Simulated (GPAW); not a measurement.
# CeN: which magnetic order is lowest, part 2 of 2

Aim: find out whether CeN carries moments, and which collinear order costs least.

GPAW 26.7.0; LDA with U = 6 eV on Ce f; plane waves with GPAW's PAW setups, scalar-relativistic.

So far. Step 3 (Start 2: antiferro q=(0,0,1/2) +-): It was cut off while still iterating. More time helps where the residual falls; where it has stalled, the mixing must change. Step 4 (Run 3 (antiferro q=(0,1/2,1/2) +-)): The skewed cell forces a large grid; a reduced cell would run far faster.

The database entry behind the starting cell differs from later determinations by our own check (0.1 to 0.3 % short, probably kX units), so it need not match the best structure at ambient conditions.

## Step 5: Start 4: no spin polarisation

This run holds no moments, which gives a state to set the others against.

Contents of nospin.py:

```python
import json
import numpy as np
from ase import Atoms
from ase.parallel import paropen, parprint
from gpaw import GPAW

atoms = Atoms(['Ce', 'N'],
    cell=[[0.0, 2.5055, 2.5055],
         [2.5055, 0.0, 2.5055],
         [2.5055, 2.5055, 0.0]],
    scaled_positions=[[0.0, 0.0, 0.0],
         [0.5, 0.5, 0.5]],
    pbc=True)
atoms.calc = GPAW(mode={'name': 'pw', 'ecut': 700},
    xc='LDA',
    kpts={'size': (6, 6, 6), 'gamma': True},
    occupations={'name': 'fermi-dirac', 'width': 0.02},
    convergence={'density': 1e-05, 'energy': 1e-05},
    maxiter=200,
    mixer={'name': 'pulay', 'beta': 0.1, 'nmaxold': 3, 'weight': 50},
    setups={'Ce': ':f,6.0'},
    symmetry={'tolerance': 1e-4},
    txt='nospin.txt')
e = atoms.get_potential_energy(force_consistent=True)
res = {'free_energy': e, 'energy_sigma0': atoms.get_potential_energy(), 'fermi_energy': atoms.calc.get_fermi_level()}
parprint(f'free energy: {e:.6f} eV')
atoms.calc.write('nospin.gpw')
with paropen('results.json', 'w') as f:
    json.dump(res, f)
```

Launch:

```sh
OMP_NUM_THREADS=1 python3 nospin.py > nospin.log
```

Numbers of over 12 decimals in the logs are rounded to 6 here.

What it wrote:

```text
free energy: -16.989712 eV

--- nospin.txt ---
Input parameters:
  mode=PW(ecut=700),
  convergence={'density': 1e-05, 'energy': 1e-05},
  kpts=MonkhorstPack(size=(6, 6, 6), gamma=True),
  maxiter=200,
  mixer=Pulay(name='pulay', nmaxold=3, beta=0.1, weight=50, sigma=0.015, g_ss=None),
  occupations=Occupations(name='fermi-dirac', width=0.02),
  setups={'Ce': ':f,6.0'},
  symmetry=Symmetry(tolerance=0.0001),
[...]
|------------|---------------|-----------|
|          0 |       -22.780 |     2.000 |
|          1 |        -4.253 |     2.000 |
|          2 |        -4.253 |     2.000 |
|          3 |        -4.253 |     2.000 |
|          4 |        -0.368 |     2.000 |
[...]
|         11 |        14.223 |     0.000 |
|         12 |        15.179 |     0.000 |
|         13 |        15.179 |     0.000 |
|         14 |        15.180 |     0.000 |

No gap
No difference between direct/indirect transitions


[key lines of the parts left out:]
Free energy:     -16.989712
Converged in 22 steps
dipole moment: (-32.956439, -32.956439, -32.956439)  # |e|*Ang
Fermi level: 13.142
```

Run time: 31 s. Hardware: 1 MPI rank of Intel Xeon Platinum 8259CL at 2.50GHz (Skylake/Cascade Lake), shared host; peak memory 0.19 GiB.

Read from the output:

- final state: non-magnetic (no spin polarisation)

It lies 1.74 meV a seeded atom over the first start.

## Step 6: A faulty input

An input with a fault is tried, to see how the program answers.

Contents of run.py:

```python
import json
import numpy as np
from ase import Atoms
from ase.parallel import paropen, parprint
from gpaw import GPAW

atoms = Atoms(['Ce', 'N'],
    cell=[[0.0, 2.5055, 2.5055],
         [2.5055, 0.0, 2.5055],
         [2.5055, 2.5055, 0.0]],
    scaled_positions=[[0.0, 0.0, 0.0],
         [0.5, 0.5, 0.5]],
    pbc=True,
    magmoms=[1.0, 0.0])
atoms.set_cell(atoms.cell * 1.8897, scale_atoms=True)
atoms.calc = GPAW(mode={'name': 'pw', 'ecut': 700},
    xc='LDA',
    kpts={'size': (6, 6, 6), 'gamma': True},
    occupations={'name': 'fermi-dirac', 'width': 0.02},
    convergence={'density': 1e-05, 'energy': 1e-05},
    maxiter=100,
    mixer={'name': 'pulay', 'beta': 0.1, 'nmaxold': 3, 'weight': 50},
    setups={'Ce': ':f,6.0'},
    symmetry={'tolerance': 1e-4},
    txt='run.txt')
e = atoms.get_potential_energy(force_consistent=True)
res = {'free_energy': e, 'energy_sigma0': atoms.get_potential_energy(), 'fermi_energy': atoms.calc.get_fermi_level()}
res['moments'] = atoms.get_magnetic_moments().tolist()
res['total'] = atoms.get_magnetic_moment()
parprint('site moments (muB):', np.round(res['moments'], 3))
parprint(f"total moment: {res['total']:.3f} muB")
parprint(f'free energy: {e:.6f} eV')
atoms.calc.write('run.gpw')
with paropen('results.json', 'w') as f:
    json.dump(res, f)
```

Launch:

```sh
OMP_NUM_THREADS=1 python3 run.py > run.log
```

What it wrote:

```text
Input parameters:
  mode=PW(ecut=700),
  convergence={'density': 1e-05, 'energy': 1e-05},
  kpts=MonkhorstPack(size=(6, 6, 6), gamma=True),
  maxiter=100,
  mixer=Pulay(name='pulay', nmaxold=3, beta=0.1, weight=50, sigma=0.015, g_ss=None),
  occupations=Occupations(name='fermi-dirac', width=0.02),
  setups={'Ce': ':f,6.0'},
  symmetry=Symmetry(tolerance=0.0001),
  xc=XC(name='LDA')

Diagonalizing LCAO Hamiltonian
Converting LCAO to pw mode

                     N

       Ce

Atoms  # Å, Bohr magnetons
|   | symbol |        x |        y |        z |    initial magnetic moments |
|---|--------|----------|----------|----------|-----------------------------|
| 0 |     Ce | 0.000000 | 0.000000 | 0.000000 | ( 0.0000,  0.0000,  1.0000) |
| 1 |      N | 4.734643 | 4.734643 | 4.734643 | ( 0.0000,  0.0000,  0.0000) |

Number of symmetries: 48

BZ-sampling:
  Number of BZ points: 216
  Number of IBZ points: 16

  Monkhorst-Pack size: [6, 6, 6]
  Monkhorst-Pack shift: [0.083333, 0.083333, 0.083333]

Plane wave coefficients: 8972
Cutoff: 700.0 eV

Spin-components: 2 (collinear spins)
Bands:           15
Projectors:      13
Spin-degeneracy: 1
Datatype:        complex128

Parallelization:
  kpt:    1
  domain: 1
  band:   1

Density:
  Valence electrons: 17.0
  Components: 2
  Grid points: [42 42 42]
  Charge: 0.0  # |e|

Potential:
  Grid points: [42 42 42]

[... setups left out ...]
Reference energy: -242396.426369  # eV

convergence criteria:
- Maximum integral of absolute [dens]ity change: 1e-05 electrons / valence electron
- Maximum [total energy] change in last 3 cyles: 1e-05 eV / valence electron
- Maximum integral of absolute [eigenst]ate change: 4e-08 eV^2 / valence electron
maximum number of iterations: 100

SCF iterations
|iter     |      energy | eigst |  dens |  magmom |
|---------|-------------|-------|-------|---------|
|iter:   1|       0s |  -11.125470 | -0.57 |       |  +0.9964|
|iter:   2|      10s |  -26.499059 | +0.59 | +0.02 |  +1.5968|
|iter:   3|      20s |  -15.902021 | +0.54 | -0.28 |  +1.4572|
|iter:   4|      30s |  -20.360937 | +0.79 | -0.36 |  +1.2245|
|iter:   5|      38s |  -17.244850 | -0.01 | -0.07 |  +1.2540|
|iter:   6|      47s |   -1.251874 | +0.61 | -0.07 |  +1.7544|
[...]
|iter:  23|     192s |  -20.928034 | +1.65 | -0.25 |  +2.4298|
|iter:  24|     200s |   -7.904107 | +0.61 | -0.31 |  +1.9356|
|iter:  25|     208s |  -33.003100 | +1.01 | -0.40 |  +0.9257|
|iter:  26|     216s |  -61.188713 | +1.55 | -0.16 |  +0.5602|
```

Wall time 4 min (1 MPI rank); peak memory 0.35 GiB.

The run was cut off at its time limit.

The fault put into the input: a cell typed in bohr.

The script takes ångström, so this cell is 1.89 times too wide.

## Step 7: Energies of the orders

These are free energies at a smearing of 0.02 eV, so its entropy term is in the differences. They are divided by the number of seeded atoms, so that cells of unlike size compare. Wavevectors q in the names are fractions of the reciprocal vectors of the first run's cell.

Orders:

```tsv
start	final state	typed order kept	energy over the lowest (meV a seeded atom)	largest site moment (μB)	net moment (μB a primitive cell)	mesh matched	CPU time (s)
ferro +	weakly magnetic	yes	0	0.07127	0.0836	yes	63.42
no spin polarisation	non-magnetic	-	1.741	0	0	yes	30.87
```

## Step 8: Summary of results

- lower run: with moments
- largest site moment: 0.0713 μB
- next state: non-magnetic, 1.74 meV a seeded atom higher
- run without spin seeds, over the lowest: 1.74 meV a seeded atom

No opposed order could be compared. The parallel start holds moments up to 0.0713 μB. The two lowest states lie so close that the mesh, the functional or spin–orbit coupling could swap them. Spin polarisation gains little. 2 starts gave no converged result and are missing from the ranking; where cut off, the energy had nearly settled, +2.4 and +2.9 meV a seeded atom from the lowest, so the ranking at the top is open. Under a U a spinless open shell is left with part-filled orbitals, which the U penalises, so its energy is no clean measure of what the moments gain. No antiferromagnetic order was obtained, so the session says nothing on how the moments order. Under a U the f shell has several self-consistent fillings, and only one was reached.

[Logs and program files are shortened in this print: banners, set-up blocks, solver, clock and traceback lines can be left out without a mark of their own.]

[Logs are printed without paths, hosts, clocks, repeated set-up lines and the standing remarks that a program may print on its own settings, such as how far it seeks lower states.]

[Hosts, paths, dates, database ids (printed as entryN), source tags and the programs' standing remarks are cut or masked in the printed files.]

[Where a cell is said to come from a database of computed structures, the database is the Materials Project.]
